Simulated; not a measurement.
**Bi2Te2Se (R-3m): spin-orbit coupling beyond the local functionals**

Wanted: gaps of Bi2Te2Se (R-3m) with and without spin-orbit coupling, with cost.

Method: density functionals with and without spin-orbit coupling, plane waves, PAW.

**What was measured.**

- Gap 300 meV: optical gap edge estimated from in-plane optical conductivity; infrared reflectance with Kramers-Kronig analysis; 295 K; bulk crystal (freshly cleaved floating-zone single crystal) (“Optical properties of Bi2Te2Se at ambient and high pressure”, 2012, arxiv:1209.3593).

- Gap 285 meV: optical gap from Tauc-Lorentz fit to transmission; infrared transmission; 295 K; bulk crystal (cleaved flakes of floating-zone crystal, about 0.8-9 um thick) (“Optical properties of Bi2Te2Se at ambient and high pressure”, 2012, arxiv:1209.3593).

- Gap 0.26 eV: direct optical gap at x=1, from extrapolated squared Kubelka-Munk function; diffuse reflectance FT-IR; 300 K; powder (finely ground melt-grown ingot, not fully ordered on the chalcogen sites) (“Two Band Model Interpretation of the p to n Transition in Ternary Tetradymite Topological Insulators”, 2015, arxiv:1506.05524).

### 1. The structure

It takes space group R-3m (No. 166, trigonal). Conventional cell: a = 4.293 Å, b = 4.293 Å, c = 29.995 Å, α = 90.00°, β = 90.00°, γ = 120.00°. Bi has 3 Te at 3.03 Å and 3 Se at 3.08 Å nearest. Te has 3 Bi at 3.03 Å nearest. Nearest to Se lie 6 Bi at 3.08 Å. Farther neighbours and most contacts between anions are not listed.

Geometry: measured lattice cell, ions relaxed with r2SCAN; the structure entry is the Materials Project's. The runs that relaxed it are not among those shown. Spin-orbit coupling is left out unless a step names it. The default PAW set here is soft_2. Its files were made with PBE.

### 2. HSE06, 4×4×4 mesh

This step: DFT, HSE06, plane waves, PAW.

The input, input.yaml:

```yaml
crystal:
  lattice:
    - [2.1467, 1.239398, 9.998467]
    - [-2.1467, 1.239398, 9.998467]
    - [0.0, -2.478796, 9.998467]
  atoms:
    - { symbol: Bi, position: [0.6057406909, 0.6057406909, 0.6057406909] }
    - { symbol: Bi, position: [0.3942593091, 0.3942593091, 0.3942593091] }
    - { symbol: Te, position: [0.214151186, 0.214151186, 0.214151186] }
    - { symbol: Te, position: [0.785848814, 0.785848814, 0.785848814] }
    - { symbol: Se, position: [0.0, 0.0, 0.0] }
kpoints:
  mp_grid: { grid: [4, 4, 4] }
  band_path:
    path:
      - [0.0, 0.0, 0.0]
      - [0.5, 0.5, 0.5]
      - [0.82308946, 0.17691054, 0.5]
      - [0.49999998, -0.1769105, 0.17691052]
      - [0.49999999, 2.0e-08, -1.0e-08]
      - [0.33845524, -0.33845524, 0.0]
      - [0.66154472, 2.0e-08, 0.33845526]
      - [0.49999998, 1.0e-08, 0.50000001]
    npoints: 1
hamiltonian:
  xc: hse06
scf:
  occupations: { method: fixed }
  n_extra_bands: 5
output:
  eigenvalues: true
```

Launch:

```console
$ dft run input.yaml --threads 3 --pin off --max-ram 92160MiB --backend cuda --events-out ev --progress --plain --runs-dir out --devices 1 --max-vram 13GiB
```

Numbers of over 12 decimals in the logs are rounded to 6 here.

Log:

```text
basis.fft_grid_basis auto: the FFT boxes are laid along the combinations [[1, 0, -1], [0, 1, -1], [0, 0, 1]] of the cell's own vectors, 4.293, 4.293 and 10.301 Å long. The dense box has 30×30×72 points. Along the cell's own vectors, as sized, it would have 72×72×72, 5.76 times as many. Of the 12 symmetry operations that the crystal satisfies within crystal.symmetry.tolerance (time reversal apart; of a slab, those tha [...]
scf.n_extra_bands = 5 over 39 filled bands (N_el = 78.0): the run solves 44 bands
GPUs: using 1 of 1 available (devices: 1).
Engine: dft, x86_64-unknown-linux-gnu
Pseudopotentials: kind: paw
Pseudopotential: Bi, paw, valence charge 15, recommended cutoff 420 eV (normal), Bi.paw
Pseudopotential: Te, paw, valence charge 16, recommended cutoff 420 eV (normal), Te.paw
Pseudopotential: Se, paw, valence charge 16, recommended cutoff 420 eV (normal), Se.paw
Functional definition: HSE06
  parameter a = 0.25
  parameter omega = 0.11/bohr
  exchange = pbe_x - a*pbe_x_sr(omega) + a*exact_x_sr(omega)
  correlation = pbe_c
davidson cushion auto → on  (no smearing: the cushion is to keep the highest requested band from converging to the state above it; pin scf.eigensolver.cushion to override)
device memory: the entry about to start is reckoned to put 2.5 GiB on a device that reports 39.2 GiB free (of which the cap on the GPU budget leaves the run 13.0 GiB)
GPU FFT provider: cuFFT
GPU libraries: cuBLAS 13.8.2, cuFFT 12.4.0, cuSOLVER 12.3.4
Crystal: 5 atoms, lattice volume = 159.612 Å³
Basis set: ecut = 420 eV, 3129 PW (Γ), FFT grids on a1−a3, a2−a3, a3
Bands: 44, of which v1, the nominal top of the filled ones, is band 39 counted from 1 (38 counted from 0)
Symmetry: 12 space group operations
Space group: R-3m (ITA 166), of the structure as read, at distance tolerance 5.4e-5 Å
k-points: 13 of 64
Non-local potential: Bi, projectors of the file, l = 0: 2, l = 1: 2, l = 2: 2, l = 3: 2
Non-local potential: Te, projectors of the file, l = 0: 2, l = 1: 2, l = 2: 2, l = 3: 2
Non-local potential: Se, projectors of the file, l = 0: 2, l = 1: 2, l = 2: 3, l = 3: 1
PAW form: soft (Blöchl's): semilocal exchange-correlation on the pseudo side does not see the compensation charge
PAW frozen core: Bi, regenerated for the run's functional, and the local potential with it (the file was generated under x = pbe(κ = 0.804, μ = 0.219515), c = pbe(β = 0.066725))
PAW frozen core: Te, regenerated for the run's functional, and the local potential with it (the file was generated under x = pbe(κ = 0.804, μ = 0.219515), c = pbe(β = 0.066725))
PAW frozen core: Se, regenerated for the run's functional, and the local potential with it (the file was generated under x = pbe(κ = 0.804, μ = 0.219515), c = pbe(β = 0.066725))
PAW one-centre angular grid: Bi, 590 points (default); XC on 64 Gauss nodes
[...]
Frozen-core exchange: fock
SCF iter   1: F=—  HF=-44241.305548 eV  |F-HF|=—  |Δ(HF+E_count)|=         —  Δρ=3.26e-5  dr2=2.27e-6  ethr=9.81e-7  ⟨swp⟩=2.1  Hψ=1262  notcnv=0
preconditioner: auto → none  [insulator: Δε(μ)=0.476 eV  Ē_g=8.978 eV  n_scr=42 (ndim 8)  ℏωp=15.6 eV  f_vac=0.020]
SCF iter   2: F=—  HF=-44241.305549 eV  |F-HF|=—  |Δ(HF+E_count)|=   1.26e-6  Δρ=2.04e-5  dr2=5.35e-7  ethr=2.69e-9  ⟨swp⟩=4.2  Hψ=2131  notcnv=0
iter 3 solved again at ethr=1.55e-11 eV; its pass at ethr=4.61e-10 eV (dr2=1.21e-8 eV) is discarded
SCF iter   3: F=—  HF=-44241.305549 eV  |F-HF|=—  |Δ(HF+E_count)|=   5.47e-8  Δρ=4.88e-6  dr2=1.63e-7  ethr=1.55e-11  ⟨swp⟩=3.8  Hψ=2983  notcnv=0
SCF iter   4: F=-44241.305550 eV  HF=-44241.305550 eV  |F-HF|=3.23e-8  |Δ(HF+E_count)|=   9.91e-7  Δρ=5.20e-6  dr2=5.37e-8  ethr=1.54e-11  ⟨swp⟩=5.7  Hψ=2315  notcnv=0
SCF 3 converged in 4 iterations: F = -44241.305550 eV  dr2 = 5.37e-8
hybrid outer 2: dexx = +1.186e-6 eV, tail = 1.41e-7 eV, Δε = 2.37e-3 eV (about 1.43e-4 eV left of the loop's levels)
the search or the solves at the SCF's close seem to have found levels that the self-consistency loop had missed (the run counts 2). By its estimate they hold under 1e-12 electrons; where the run keeps them, the occupations were computed again with them
device memory: the entry about to start is reckoned to put 1.0 GiB on a device that reports 38.4 GiB free (of which the cap on the GPU budget leaves the run 13.0 GiB)
NSCF: frozen V_eff on 8 k-points
hybrid SCF converged: 2 outer / 11 inner (+6 warm-up), last move |dexx| = 1.19e-6 eV, tail = 1.41e-7 eV
Stability not checked: this state was not tested for a lower state beside it, because the functional holds exact exchange (a hybrid, or Hartree-Fock), whose exchange loop this test does not read (fock_operator; see scf.lower_state_search)
Free energy (F): -44241.305550 eV
Frozen-core exchange: fock
Harris-Foulkes:  -44241.305550 eV  (|F-HF|=3.23e-8)
Internal energy: -44241.305550 eV  (E = F + TS)
E sigma→0 (E₀):  -44241.305550 eV
Fermi energy:    9.036187 eV
--- Per-component energies (eV) ---
  E_band       = -1272.131608
  E_kinetic    = 1078.317552
  E_local      = -8285.339496  (includes V_loc(G=0)·N_el)
  E_nonlocal   = -93.351215
  E_hartree    = 3953.984080
  E_xc         = -528.150527
  E_vxc        = -477.759196  (∫ρ·V_xc dr)
  E_exx        = -228.228841  (= α·E_x^exact, valence–valence)
  E_paw        = -32479.482672  (= ΣΔE_a)
  E_vpaw       = -945.506950  (= ΣTr[D̂ρ^β])
  E_aug_tail   = -0.001816  (compensation charges beyond the density's cutoff)
  E_ewald      = -7657.923121
  E_core_change = -1.129495  (= ΣΔE_core)
  E_smearing   = -0.000000  (= −TS)
  E_closure    = -0.000000  (closes the sum)
  Σ components = -44241.305550   (vs F -44241.305550, Δ=0.00e0)
--- Band table (eV; the first three rows and the last of 13) ---
  k-point 0: bands = [... 35 lower, 7.3308, 7.8947, 7.8947, 9.0362, 9.5121, 10.3003, 10.3003, 11.4727, ... 1 higher]
  k-point 1: bands = [... 35 lower, 6.9159, 7.7024, 7.8425, 8.3191, 10.3660, 11.2373, 11.4028, 12.0509, ... 1 higher]
  k-point 2: bands = [... 35 lower, 5.9794, 6.5091, 7.7094, 8.3293, 10.1181, 10.9009, 12.3649, 12.5409, ... 1 higher]
  k-point 12: bands = [... 35 lower, 7.5554, 7.6100, 7.6100, 8.3870, 10.1127, 10.6758, 10.6758, 11.3060, ... 1 higher]
```

It took 44 s on 1 × NVIDIA H100 80GB HBM3 (shared by 6 runs) with 3 threads of AMD EPYC 7R13 (Zen 3), shared host; peak memory 1.8 GiB.

Reading the cycles: dr2 is the Hartree energy of the density residual (eV), the measure of convergence; HF is the Harris–Foulkes estimate of the energy, which meets the free energy F at convergence.

Numbers from this step:

```
gap                     : 0.4759 eV
valence top at          : Γ
conduction bottom at    : Γ
least direct gap        : 0.4759 eV
exact-exchange fraction : 0.25
```

The gap is direct, at Γ.

### 3. HSE06+SOC, 4×4×4 mesh

Spin-orbit coupling can split or shift the edges; a non-collinear run measures by how much.

This step: DFT, HSE06 with spin-orbit coupling, plane waves, PAW.

input.yaml: that of step 2 with these lines changed.

```diff
@@ -27,5 +27,12 @@
 scf:
-  occupations: { method: fixed }
-  n_extra_bands: 5
+  occupations: { method: fermi_dirac, width: 0.02 }
+  n_extra_bands: 10
+magnetization:
+  noncollinear: true
+  spin_orbit: true
 output:
   eigenvalues: true
+  write_density: true
+  write_potential: true
+  elf: true
+  volumetric_format: npy
```

Log:

```text
[...]
GPUs: using 1 of 1 available (devices: 1).
[...]
non-collinear run that drives no moment, with spin-orbit: no starting moment large enough to seed its density (crystal.atoms[].spin), no starting occupations that ask for one, no magnetisation constraint and no magnetic field, so the semilocal B_xc is pinned to zero
[...]
GPU FFT provider: cuFFT
GPU libraries: cuBLAS 13.8.2, cuFFT 12.4.0, cuSOLVER 12.3.4
Crystal: 5 atoms, lattice volume = 159.612 Å³
Basis set: ecut = 420 eV, 3129 PW (Γ), FFT grids on a1−a2, a2, −a2+a3
Bands: 88, of which v1, the nominal top of the filled ones, is band 78 counted from 1 (77 counted from 0)
Symmetry: 12 space group operations + 12 with time reversal
[...]
k-points: 13 of 64
Projection manifold: j_resolved (fully-relativistic pseudo-atomic orbitals)
[...]
GPU buffer pool allocated for 64800 grid points (all kernels)
[...]
SCF iter   1: F=—  HF=-44314.272219 eV  |F-HF|=—  |Δ(HF+E_count)|=         —  Δρ=3.45e-2  dr2=1.61e1  dr2_m=0.00e0 (ungated)  ethr=1.00e-1  |M|=0.00e0 ∫|m|=0.00e0 μB  |m|>n=0.0e0 m-floor=0.0e0 τ_xc=0.0e0  β_m=0.30  ⟨swp⟩=4.3  Hψ=3752  notcnv=0
[...]
spin=Noncollinear: Kerker preconditioning applied to the charge; magnetization (m_x, m_y, m_z) channels mix plain (no charge-response kernel on spin).
SCF iter   2: F=—  HF=-44313.511285 eV  |F-HF|=—  |Δ(HF+E_count)|=   7.61e-1  Δρ=2.45e-2  dr2=9.42e0  dr2_m=0.00e0 (ungated)  ethr=2.06e-2  |M|=0.00e0 ∫|m|=0.00e0 μB  |m|>n=0.0e0 m-floor=0.0e0 τ_xc=0.0e0  β_m=0.51  ⟨swp⟩=2.7  Hψ=2308  notcnv=0
[...]
SCF iter   8: F=-44312.509193 eV  HF=-44312.509193 eV  |F-HF|=9.28e-7  |Δ(HF+E_count)|=   5.74e-6  Δρ=4.24e-5  dr2=4.81e-6  dr2_m=0.00e0 (ungated)  ethr=2.06e-7  |M|=0.00e0 ∫|m|=0.00e0 μB  |m|>n=0.0e0 m-floor=0.0e0 τ_xc=0.0e0  ⟨swp⟩=4.0  Hψ=2429  notcnv=0
SCF 1 stopped early in 8 iterations: F = -44312.509193 eV  dr2 = 4.81e-6
[...]
GPU FFT provider: cuFFT
GPU libraries: cuBLAS 13.8.2, cuFFT 12.4.0, cuSOLVER 12.3.4
Projection manifold: j_resolved (fully-relativistic pseudo-atomic orbitals)
[...]
GPU buffer pool allocated for 64800 grid points (all kernels)
[...]
Frozen-core exchange: fock
SCF iter   1: F=—  HF=-44260.820107 eV  |F-HF|=—  |Δ(HF+E_count)|=         —  Δρ=4.05e-3  dr2=2.83e-2  dr2_m=0.00e0 (ungated)  ethr=6.17e-8  |M|=0.00e0 ∫|m|=0.00e0 μB  |m|>n=0.0e0 m-floor=0.0e0 τ_xc=0.0e0  β_m=0.30  ⟨swp⟩=11.8  Hψ=6805  notcnv=0
[...]
SCF iter   7: F=-44260.822478 eV  HF=-44260.822486 eV  |F-HF|=7.94e-6  |Δ(HF+E_count)|=   2.26e-5  Δρ=2.72e-5  dr2=1.35e-5  dr2_m=0.00e0 (ungated)  ethr=4.50e-8  |M|=0.00e0 ∫|m|=0.00e0 μB  |m|>n=0.0e0 m-floor=0.0e0 τ_xc=0.0e0  ⟨swp⟩=4.1  Hψ=2630  notcnv=0
SCF 2 stopped early in 7 iterations: F = -44260.822478 eV  dr2 = 1.35e-5
hybrid outer 1: dexx = +1.601e-2 eV, tail = 1.67e-4 eV
GPU FFT provider: cuFFT
GPU libraries: cuBLAS 13.8.2, cuFFT 12.4.0, cuSOLVER 12.3.4
Projection manifold: j_resolved (fully-relativistic pseudo-atomic orbitals)
GPU buffer pool allocated for 64800 grid points (all kernels)
[...]
Frozen-core exchange: fock
SCF iter   1: F=—  HF=-44260.822363 eV  |F-HF|=—  |Δ(HF+E_count)|=         —  Δρ=3.38e-5  dr2=3.37e-6  dr2_m=0.00e0 (ungated)  ethr=1.07e-6  |M|=0.00e0 ∫|m|=0.00e0 μB  |m|>n=0.0e0 m-floor=0.0e0 τ_xc=0.0e0  β_m=0.30  ⟨swp⟩=5.0  Hψ=2435  notcnv=0
[...]
SCF iter   5: F=-44260.822365 eV  HF=-44260.822365 eV  |F-HF|=5.58e-9  |Δ(HF+E_count)|=   6.62e-8  Δρ=1.79e-6  dr2=1.14e-8  dr2_m=0.00e0 (ungated)  ethr=1.23e-10  |M|=0.00e0 ∫|m|=0.00e0 μB  |m|>n=0.0e0 m-floor=0.0e0 τ_xc=0.0e0  ⟨swp⟩=4.2  Hψ=2560  notcnv=0
SCF 3 converged in 5 iterations: F = -44260.822365 eV  dr2 = 1.14e-8
[...]
NSCF: frozen V_eff on 8 k-points
[...]
Magnetization: |M| = 0.0000 μB,  M = (+0.0000, +0.0000, +0.0000) μB
Absolute magnetization: 0.0000 μB (∫|m|)
  site 0: m = (+0.0000, +0.0000, +0.0000) μB, |m| = 0.0000 μB  (R = 1.25 Å)
  site 1: m = (+0.0000, +0.0000, +0.0000) μB, |m| = 0.0000 μB  (R = 1.25 Å)
  site 2: m = (+0.0000, +0.0000, +0.0000) μB, |m| = 0.0000 μB  (R = 1.25 Å)
  site 3: m = (+0.0000, +0.0000, +0.0000) μB, |m| = 0.0000 μB  (R = 1.25 Å)
  site 4: m = (+0.0000, +0.0000, +0.0000) μB, |m| = 0.0000 μB  (R = 1.27 Å)
Free energy (F): -44260.822365 eV
Frozen-core exchange: fock
[...]
Internal energy: -44260.822365 eV  (E = F + TS)
E sigma→0 (E₀):  -44260.822365 eV
Entropy (-TS):   -0.000001 eV (-0.000 meV/atom)
Fermi energy:    8.969858 eV
[...]
--- Band table (eV; the first three rows and the last of 13) ---
  k-point 0: bands = [... 74 lower, 8.2113, 8.2113, 8.6483, 8.6483, 9.2010, 9.2010, 10.2622, 10.2622, ... 6 higher]
  k-point 1: bands = [... 74 lower, 7.9207, 7.9207, 8.3651, 8.3651, 9.8756, 9.8756, 10.8737, 10.8737, ... 6 higher]
  k-point 2: bands = [... 74 lower, 7.6405, 7.6405, 8.4183, 8.4183, 9.7180, 9.7180, 11.1171, 11.1171, ... 6 higher]
  k-point 12: bands = [... 74 lower, 7.9951, 7.9951, 8.5812, 8.5812, 9.3200, 9.3200, 9.9583, 9.9583, ... 6 higher]
```

Elapsed: 3.2 min, on 1 × NVIDIA H100 80GB HBM3 (shared by 6 runs) with 3 threads; peak memory 3.2 GiB; 7.1 min of CPU time.

Numbers from this step:

```
gap                     : 0.4556 eV
valence top at          : k = (0.250, 0.250, -0.500)
conduction bottom at    : k = (0.250, 0.250, 0.250)
least direct gap        : 0.5185 eV
exact-exchange fraction : 0.25
```

The gap stands −0.02 eV against HSE06, and the valence top moves to (0.250, 0.250, -0.500), and the conduction bottom moves to (0.250, 0.250, 0.250).

### 4. Together

Times are wall times on 1 × NVIDIA H100 80GB HBM3 (shared by 6 runs) with 3 threads of AMD EPYC 7R13 (Zen 3), shared host, good to a factor of about two.

```csv
level,gap (eV),with coupling (eV),change (eV),time,with coupling
HSE06,0.48,0.46,−0.02,44 s,3.2 min
```

### 5. Outcome

```yaml
hse06: 0.48 eV
hse06_soc: 0.46 eV
```

**Reading.** Spin-orbit coupling changes the gap by −0.02 eV and the least direct gap by +0.04 eV. Against experiment, by HSE06+SOC: the gap of 0.46 eV lies +0.16 eV from the measured 300 meV (optical, 295 K, 2012); the gap of 0.46 eV lies +0.17 eV from the measured 285 meV (optical, 295 K, 2012); the direct gap of 0.52 eV lies +0.26 eV from the measured 0.26 eV (direct, 300 K, 2015). An exciton line or allowed optical edge lies below the quasiparticle gap by the binding energy; a forbidden edge can push the onset above it. The lattice is static and excitons are left out.

[Paths, hosts, dates, memory and timing lines, banners, echoed tables and standing remarks are left out of the program output.]

[Logs are printed without paths, hosts, clocks, repeated set-up lines and the standing remarks that a program may print on its own settings, such as how far it seeks lower states.]

[Runs of the session that timed out or met a known fault of the program may be left out.]

[Cells called generated may have been cut or substituted from an entry of the Crystallography Open Database or the Materials Project.]

[Hosts, paths, dates, database ids (printed as entryN), source tags and the programs' standing remarks are cut or masked in the printed files.]
